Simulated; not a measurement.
# P_B in BP (F-43m), charge 0

How does the lattice of BP (F-43m) respond to P_B at charge 0, and which states lie at the filling edge? The model is a cell of 54 host atoms with 1 B taken out and 1 P put in.

Program: an electronic-structure code. Level of theory: plane-wave PAW DFT, r2SCAN and PBEsol; relaxation and single points of a defect supercell. Results are calculated unless marked as measured.

## (1) Starting point

The cell holds 54 atoms: 26 B and 28 P. Its edges and angles: a = 9.623 Å, b = 9.623 Å, c = 9.623 Å, α = 60.0°, β = 60.0°, γ = 60.0°. It derives from BP (space group F-43m). Nearest the centre at fractional (0.667, 0.333, 0.667): P47 at 0.00 Å, P40 at 1.96 Å, P22 at 1.96 Å, P24 at 1.96 Å, P28 at 1.96 Å, B43 at 3.21 Å, B35 at 3.21 Å, B11 at 3.21 Å.

Coordinates:

```xyz
54
Lattice="0.0000 6.8048 6.8048 6.8048 0.0000 6.8048 6.8048 6.8048 0.0000" Properties=species:S:1:pos:R:3 pbc="T T T"
B     0.0000    0.0000    0.0000
P     3.4024    3.4024    3.4024
B     2.2683    2.2683    0.0000
P     5.6707    5.6707    3.4024
B     4.5365    4.5365    0.0000
P     7.9389    7.9389    3.4024
B     2.2683    0.0000    2.2683
P     5.6707    3.4024    5.6707
B     4.5365    2.2683    2.2683
P     7.9389    5.6707    5.6707
B     6.8048    4.5365    2.2683
P    10.2072    7.9389    5.6707
B     4.5365    0.0000    4.5365
P     7.9389    3.4024    7.9389
B     6.8048    2.2683    4.5365
P    10.2072    5.6707    7.9389
B     9.0731    4.5365    4.5365
P    12.4755    7.9389    7.9389
B     0.0000    2.2683    2.2683
P     3.4024    5.6707    5.6707
B     2.2683    4.5365    2.2683
P     5.6707    7.9389    5.6707
B     4.5365    6.8048    2.2683
P     7.9389   10.2072    5.6707
B     2.2683    2.2683    4.5365
P     5.6707    5.6707    7.9389
B     4.5365    4.5365    4.5365
P     7.9389    7.9389    7.9389
B     6.8048    6.8048    4.5365
P    10.2072   10.2072    7.9389
B     4.5365    2.2683    6.8048
P     7.9389    5.6707   10.2072
B     6.8048    4.5365    6.8048
P    10.2072    7.9389   10.2072
B     9.0731    6.8048    6.8048
P    12.4755   10.2072   10.2072
B     0.0000    4.5365    4.5365
P     3.4024    7.9389    7.9389
B     2.2683    6.8048    4.5365
P     5.6707   10.2072    7.9389
B     4.5365    9.0731    4.5365
P     7.9389   12.4755    7.9389
B     2.2683    4.5365    6.8048
P     5.6707    7.9389   10.2072
B     4.5365    6.8048    6.8048
P     7.9389   10.2072   10.2072
P     6.8048    9.0731    6.8048
P    10.2072   12.4755   10.2072
B     4.5365    4.5365    9.0731
P     7.9389    7.9389   12.4755
B     6.8048    6.8048    9.0731
P    10.2072   10.2072   12.4755
B     9.0731    9.0731    9.0731
P    12.4755   12.4755   12.4755
```

Screening for the image-charge correction: ε∞ = 9.31, ε0 = 9.42, computed on the host (DFPT, PBEsol, on the r2SCAN cell), and a cell off the functional's own equilibrium shifts the ionic part.

The cell's shortest repeat is 9.6 Å.

## (2) Relaxing the atoms, r2SCAN

Random displacements of about 0.05 Å break the site symmetry at the start, so that the relaxation can reach a distorted minimum if there is one. Forces are taken on a 2×2×2 shifted mesh.

Contents of q0.relax/input.yaml:

```yaml
crystal:
  lattice:
    - [0.0, 2.26826757, 2.26826757]
    - [2.26826757, 0.0, 2.26826757]
    - [2.26826757, 2.26826757, 0.0]
  atoms:
    - { symbol: B, position: [0.0, 0.0, 0.0] }
    - { symbol: P, position: [0.75, 0.75, 0.75] }
  supercell: [3, 3, 3]
  defects: [{ substitution: { at: 46, symbol: P } }]
basis:
  ecutwfc: 500
  xc_grid: 2
hamiltonian:
  xc: r2scan
kpoints:
  mp_grid: { grid: [2, 2, 2], shift: [0.5, 0.5, 0.5] }
scf:
  occupations: { method: fixed }
  max_iter: 60
output:
  forces: true
  charged_corrections: { epsilon: 9.31, static_epsilon: 9.42 }
relax:
  f_tol: 0.02
  max_steps: 80
  random_displacement: { amplitude: 0.05, seed: 5102 }
checkpoint:
  write: "../q0.relax.run"
  compress: false
  write_wavefunctions: true
  write_every: 100000
```

Run with:

```console
$ dft run input.yaml --threads 4 --pin off --max-ram 7536MiB --backend cpu --events-out ev --progress --plain --runs-dir out
```

Numbers of over 12 decimals in the logs are rounded to 6 here.

The program printed:

```text
[... repeated set-up lines and file paths are left out, and long positions are rounded to six places ...]
Engine: dft, aarch64-unknown-linux-gnu
Pseudopotentials: kind: paw
Pseudopotential: B, paw, valence charge 3, recommended cutoff 500 eV (meta_gga), B.paw
Pseudopotential: P, paw, valence charge 5, recommended cutoff 500 eV (meta_gga), P.paw
Functional definition: r2SCAN
  parameter k0 = 0.174
  parameter k1 = 0.065
  parameter a1 = 4.9479
  exchange = r2scan_x(k0 = k0, k1 = k1, a1 = a1)
  correlation = r2scan_c
Crystal: 54 atoms, lattice volume = 630.197 Å³
Basis set: ecut = 500 eV, 16049 PW (Γ), exchange–correlation on 144×144×144 points (8 copies of the dense FFT grid, shifted against one another)
Bands: 163, of which v1, the nominal top of the filled ones, is band 109 counted from 1 (108 counted from 0)
Symmetry: 1 space group operations
k-points: 4 of 8 (time reversal used)
Non-local potential: B, projectors of the file, l = 0: 2, l = 1: 2, l = 2: 1
Non-local potential: P, projectors of the file, l = 0: 2, l = 1: 2, l = 2: 2
PAW form: soft (Blöchl's): semilocal exchange-correlation on the pseudo side does not see the compensation charge
PAW frozen core: B, regenerated for the run's functional (the file was generated under x = pbe(κ = 0.804, μ = 0.219515), c = pbe(β = 0.066725))
PAW frozen core: P, regenerated for the run's functional (the file was generated under x = pbe(κ = 0.804, μ = 0.219515), c = pbe(β = 0.066725))
PAW one-centre angular grid: B, 302 points (default); XC on 160 Gauss nodes
PAW one-centre angular grid: P, 302 points (default); XC on 160 Gauss nodes
Initial density: superposition of atomic densities (neutral atoms: chi_scale 0, normalization atom), corrected by the library's trained network
Initial wavefunctions: pseudopotential atomic-orbital guess
Functional: x = r2scan, c = r2scan; τ floored in thin density (d = 2e-4 eV/Å³)
SCF iter   1: F=—  HF=-25345.025333 eV  |F-HF|=—  |Δ(HF+E_count)|=         —  Δρ=5.78e-3  dr2=3.66e-1  dr2_τ=3.46e0  ethr=1.77e-3  ⟨swp⟩=6.8  Hψ=2485  notcnv=0  defer=207
preconditioner: auto → Resta (q_TF=auto, 2.286 Å⁻¹)  ε∞=4.6  [insulator: Δε(μ)=0.057 eV  Ē_g=11.472 eV  n_scr=136 (ndim 8)  ℏωp=21.8 eV  f_vac=0.000  ε∞_Penn≈4.6]
SCF iter   2: F=—  HF=-25345.918129 eV  |F-HF|=—  |Δ(HF+E_count)|=   8.93e-1  Δρ=3.72e-3  dr2=6.99e-2  dr2_τ=1.55e-3  ethr=1.68e-4  ⟨swp⟩=3.2  Hψ=1144  notcnv=0  defer=208
SCF iter   3: F=—  HF=-25345.910033 eV  |F-HF|=—  |Δ(HF+E_count)|=   8.10e-3  Δρ=8.67e-4  dr2=6.28e-3  dr2_τ=5.57e-4  ethr=3.21e-5  ⟨swp⟩=3.2  Hψ=849  notcnv=0  defer=208
SCF iter   4: F=—  HF=-25345.909808 eV  |F-HF|=—  |Δ(HF+E_count)|=   2.25e-4  Δρ=1.76e-4  dr2=2.64e-4  dr2_τ=4.63e-5  ethr=2.88e-6  ⟨swp⟩=3.0  Hψ=1102  notcnv=0  defer=208
SCF iter   5: F=—  HF=-25345.909849 eV  |F-HF|=—  |Δ(HF+E_count)|=   4.09e-5  Δρ=6.96e-5  dr2=4.20e-5  dr2_τ=2.58e-6  ethr=1.21e-7  ⟨swp⟩=3.0  Hψ=748  notcnv=0  defer=208
SCF iter   6: F=—  HF=-25345.909862 eV  |F-HF|=—  |Δ(HF+E_count)|=   1.27e-5  Δρ=3.30e-5  dr2=2.03e-5  dr2_τ=3.74e-7  ethr=4.59e-9  ⟨swp⟩=6.0  Hψ=2220  notcnv=0
SCF iter   7: F=-25345.909860 eV  HF=-25345.909860 eV  |F-HF|=4.03e-7  |Δ(HF+E_count)|=   1.26e-6  Δρ=8.75e-6  dr2=9.05e-7  dr2_τ=5.22e-8  ethr=4.59e-9  ⟨swp⟩=5.2  Hψ=1838  notcnv=0
SCF 1 converged in 7 iterations: F = -25345.909860 eV  dr2 = 9.05e-7
  greatest PAW one-centre occupation: 0.792 electrons in one spin orbital (limit 2), on the P atom at site 46 (counted from 0), in its partial waves of l = 0
relax step   1: F+E_penalty+E_count = -25345.90986004 eV  Δ(F+E_penalty+E_count) = +0.000e0 eV  max|allowed force component| = 3.768e0 eV/Å  Δτ_max = 0.0000 Å  (7 SCF iters, dr2 threshold 1.00e-5 eV, accepted)
[... the SCF cycles and remarks between the steps are left out from here to the last step ...]
relax step   2: F+E_penalty+E_count = -25348.79914654 eV  Δ(F+E_penalty+E_count) = -2.889e0 eV  max|allowed force component| = 1.083e0 eV/Å  Δτ_max = 0.1969 Å  (6 SCF iters, dr2 threshold 1.00e-4 eV, accepted)
relax step   3: F+E_penalty+E_count = -25349.08011684 eV  Δ(F+E_penalty+E_count) = -2.810e-1 eV  max|allowed force component| = 1.333e0 eV/Å  Δτ_max = 0.2000 Å  (5 SCF iters, dr2 threshold 7.33e-5 eV, accepted)
relax step   4: F+E_penalty+E_count = -25349.22011562 eV  Δ(F+E_penalty+E_count) = -1.400e-1 eV  max|allowed force component| = 4.409e-1 eV/Å  Δτ_max = 0.1928 Å  (5 SCF iters, dr2 threshold 1.00e-4 eV, accepted)
relax step   5: F+E_penalty+E_count = -25349.24423558 eV  Δ(F+E_penalty+E_count) = -2.412e-2 eV  max|allowed force component| = 5.908e-2 eV/Å  Δτ_max = 0.0327 Å  (4 SCF iters, dr2 threshold 2.13e-5 eV, accepted)
SCF iter   1: F=—  HF=-25349.244817 eV  |F-HF|=—  |Δ(HF+E_count)|=         —  Δρ=1.79e-4  dr2=1.58e-4  dr2_τ=8.13e-5  ethr=6.32e-7  ⟨swp⟩=5.0  Hψ=1317  notcnv=0  defer=208
SCF iter   2: F=—  HF=-25349.244867 eV  |F-HF|=—  |Δ(HF+E_count)|=   4.98e-5  Δρ=1.00e-4  dr2=3.75e-5  dr2_τ=4.70e-7  ethr=7.26e-8  ⟨swp⟩=2.0  Hψ=857  notcnv=0  defer=208
SCF iter   3: F=—  HF=-25349.244652 eV  |F-HF|=—  |Δ(HF+E_count)|=   2.15e-4  Δρ=1.87e-5  dr2=2.29e-6  dr2_τ=1.02e-7  ethr=1.72e-8  ⟨swp⟩=2.0  Hψ=714  notcnv=0  defer=208
SCF iter   4: F=—  HF=-25349.244652 eV  |F-HF|=—  |Δ(HF+E_count)|=   2.82e-7  Δρ=3.66e-6  dr2=1.22e-7  dr2_τ=4.80e-9  ethr=1.05e-9  ⟨swp⟩=3.0  Hψ=851  notcnv=0  defer=208
SCF iter   5: F=-25349.244652 eV  HF=-25349.244652 eV  |F-HF|=1.01e-9  |Δ(HF+E_count)|=   2.36e-8  Δρ=1.25e-6  dr2=1.03e-8  dr2_τ=3.12e-10  ethr=4.59e-11  ⟨swp⟩=5.0  Hψ=1899  notcnv=0
SCF 6 converged in 5 iterations: F = -25349.244652 eV  dr2 = 1.03e-8
relax step   6: F+E_penalty+E_count = -25349.24465250 eV  Δ(F+E_penalty+E_count) = -4.169e-4 eV  max|allowed force component| = 1.524e-2 eV/Å  Δτ_max = 0.0042 Å  (5 SCF iters, accepted)
NSCF: frozen V_eff on 4 k-points
the band table was solved once a step of the walk had ended and its energy, with any forces and stress, was formed, with the checks that follow a solve (3793 applications of the Hamiltonian). They found nothing against the state; [...]
iter 1 solved again at ethr=4.73e-12 eV; its pass at ethr=3.10e-3 eV (dr2=1.03e-8 eV) is discarded
SCF iter   1: F=—  HF=-25349.244652 eV  |F-HF|=—  |Δ(HF+E_count)|=         —  Δρ=1.25e-6  dr2=1.03e-8  dr2_τ=3.13e-10  ethr=4.73e-12  ⟨swp⟩=1.0  Hψ=1820  notcnv=0
SCF iter   2: F=-25349.244652 eV  HF=-25349.244652 eV  |F-HF|=1.95e-9  |Δ(HF+E_count)|=   2.43e-9  Δρ=7.54e-7  dr2=2.62e-9  dr2_τ=6.27e-11  ethr=4.72e-12  ⟨swp⟩=3.2  Hψ=1276  notcnv=0
SCF 7 converged in 2 iterations: F = -25349.244652 eV  dr2 = 2.62e-9
NSCF: frozen V_eff on 4 k-points
the band table was solved once a step of the walk had ended and its energy, with any forces and stress, was formed, with the checks that follow a solve (2426 applications of the Hamiltonian). They found nothing against the state; [...]
SCF converged after 2 iterations
Free energy (F): -25349.244652 eV
Harris-Foulkes:  -25349.244652 eV  (|F-HF|=1.95e-9)
Internal energy: -25349.244652 eV  (E = F + TS)
E sigma→0 (E₀):  -25349.244652 eV
Fermi energy:    10.786485 eV
--- Per-component energies (eV) ---
  E_band       = 549.794114
  E_kinetic    = 3317.359401
  E_local      = -1795.959372  (includes V_loc(G=0)·N_el)
  E_nonlocal   = 1216.362313
  E_hartree    = 460.544311
  E_xc         = -2491.934522
  E_vxc        = -2951.869695  (∫ρ·V_xc dr)
  E_paw        = -18203.658337  (= ΣΔE_a)
  E_vpaw       = -292.165767  (= ΣTr[D̂ρ^β])
  E_aug_tail   = -0.000025  (compensation charges beyond the density's cutoff)
  E_vtau       = 134.978607  (kinetic-family band-sum trace: ∫τ·v_τ [+ j·A + Jᵃ·Aᵃ] dr)
  E_ewald      = -7848.935347
  E_core_change = -3.023074  (= ΣΔE_core)
  E_smearing   = -0.000000  (= −TS)
  E_closure    = -0.000000  (closes the sum)
  Σ components = -25349.244652   (vs F -25349.244652, Δ=0.00e0)
--- Forces (eV/Å), atoms counted from 1 ---
  atom   1  B     -0.00086598    -0.00005398    -0.00241826
  atom   2  P      0.00075756     0.00115480    -0.00437622
  [... 8 atoms left out ...]
  atom  11  B      0.00084301    -0.00074571     0.00035108
  [... 10 atoms left out ...]
  atom  22  P      0.01006928     0.01356762     0.01241672
  [... 1 atom left out ...]
  atom  24  P      0.00241457    -0.00774366     0.00111203
  atom  25  B     -0.00149360     0.00152390     0.00335768
  [... 2 atoms left out ...]
  atom  28  P      0.00133502     0.00150984    -0.00365564
  [... 8 atoms left out ...]
  atom  37  B     -0.00034734     0.00165995    -0.00274197
  [... 2 atoms left out ...]
  atom  40  P     -0.00465630    -0.00270959     0.00053955
  [... 2 atoms left out ...]
  atom  43  B     -0.00002495    -0.00054864     0.00204384
  [... 3 atoms left out ...]
  atom  47  P     -0.01523091    -0.00471543    -0.01106707
  [... 5 atoms left out ...]
  atom  53  B     -0.00098083    -0.00026238    -0.00067832
  [... 1 atom left out ...]
  max |Σ_I F_I| component: 7.71e-4 eV/Å
--- Band table (eV) ---
  k-point 0: bands = ["-7.0482", "-6.0247", "-5.4986", "-5.2142", [... 155 left out ...] "15.6809", "15.8147", "15.8150", "16.7678"]
  k-point 1: bands = ["-6.8120", "-6.2526", "-5.9021", "-5.5215", [... 155 left out ...] "15.7347", "15.8165", "15.8670", "15.9291"]
  [... further k-points left out ...]
--- Relaxed structure (6 steps of the walk, 6 accepted, 0 SCFs on fresh bases) ---
  F+E_penalty+E_count = -25349.24465250 eV   max|allowed force component| = 1.524e-2 eV/Å
  atoms:
    - { symbol: B, position: [0.000636, -0.000989, 0.000158] }
    - { symbol: P, position: [0.250911, 0.249308, 0.250435] }
    [... 8 atoms left out ...]
    - { symbol: B, position: [0.002581, 0.333514, 0.667426] }
    [... 10 atoms left out ...]
    - { symbol: P, position: [0.577662, 0.243347, 0.577218] }
    [... 1 atom left out ...]
    - { symbol: P, position: [0.572720, 0.238259, 0.945906] }
    - { symbol: B, position: [0.329767, 0.333560, 0.002707] }
    [... 2 atoms left out ...]
    - { symbol: P, position: [0.572675, 0.612076, 0.572142] }
    [... 8 atoms left out ...]
    - { symbol: B, position: [0.667955, -0.004604, 0.002684] }
    [... 2 atoms left out ...]
    - { symbol: P, position: [0.946222, 0.238364, 0.572294] }
    [... 2 atoms left out ...]
    - { symbol: B, position: [0.667864, 0.333499, 0.002149] }
    [... 3 atoms left out ...]
    - { symbol: P, position: [0.669783, 0.335663, 0.669451] }
    [... 5 atoms left out ...]
    - { symbol: B, position: [0.667866, 0.668270, 0.667397] }
    [... 1 atom left out ...]
```

Run time: 2.9 min. Hardware: 4 threads of Arm Neoverse V1, shared host; peak memory 3 GiB.

Step by step:

```
step  energy less that of the first step (eV)  largest force component (eV/Å)
   1                                   0.0000                          3.7684
   2                                  -2.8893                          1.0830
   3                                  -3.1703                          1.3330
   4                                  -3.3103                          0.4409
   5                                  -3.3344                          0.0591
   6                                  -3.3348                          0.0152
```

The atoms that moved most (Å, from the sites as typed, ahead of the random displacement, the mean shift of all atoms taken out):

```
atom      dx      dy      dz  length
 P28   0.121  -0.154   0.122   0.231
 P24   0.121   0.122  -0.153   0.230
 P40  -0.152   0.121   0.121   0.229
 P22  -0.085  -0.085  -0.085   0.147
 P47   0.037   0.035   0.036   0.062
 B51  -0.011  -0.024   0.022   0.034
 B37  -0.011   0.022  -0.024   0.034
 B35   0.022  -0.024  -0.011   0.034
```

The largest force component ends at 0.0152 eV/Å, within the tolerance of 0.02 eV/Å. The energy fell by 3.33 eV, counted from the randomly displaced start.

Neighbours of P47 at the end:

| atom | distance (Å) |
| --- | --- |
| P28 | 2.174 |
| P40 | 2.174 |
| P24 | 2.174 |
| P22 | 2.174 |
| B53 | 3.182 |
| B43 | 3.182 |
| B11 | 3.183 |
| B35 | 3.240 |
| B25 | 3.240 |
| B51 | 3.241 |
| B9 | 3.241 |
| B37 | 3.241 |
| B5 | 3.242 |
| B29 | 3.271 |
| B45 | 3.272 |
| B41 | 3.272 |

(Part 1 of 2 ends here.)

[Logs are printed without paths, hosts, clocks, repeated set-up lines and the standing remarks that a program may print on its own settings, such as how far it seeks lower states.]

[Hosts, paths, dates, database ids (printed as entryN), source tags and the programs' standing remarks are cut or masked in the printed files.]

[A defect's name tells the site on which it was built; relaxed atoms can leave that site.]

[For some hosts the program warned that the k-mesh of the response run may be too coarse for force constants and the static dielectric constant; such warnings are not shown here.]
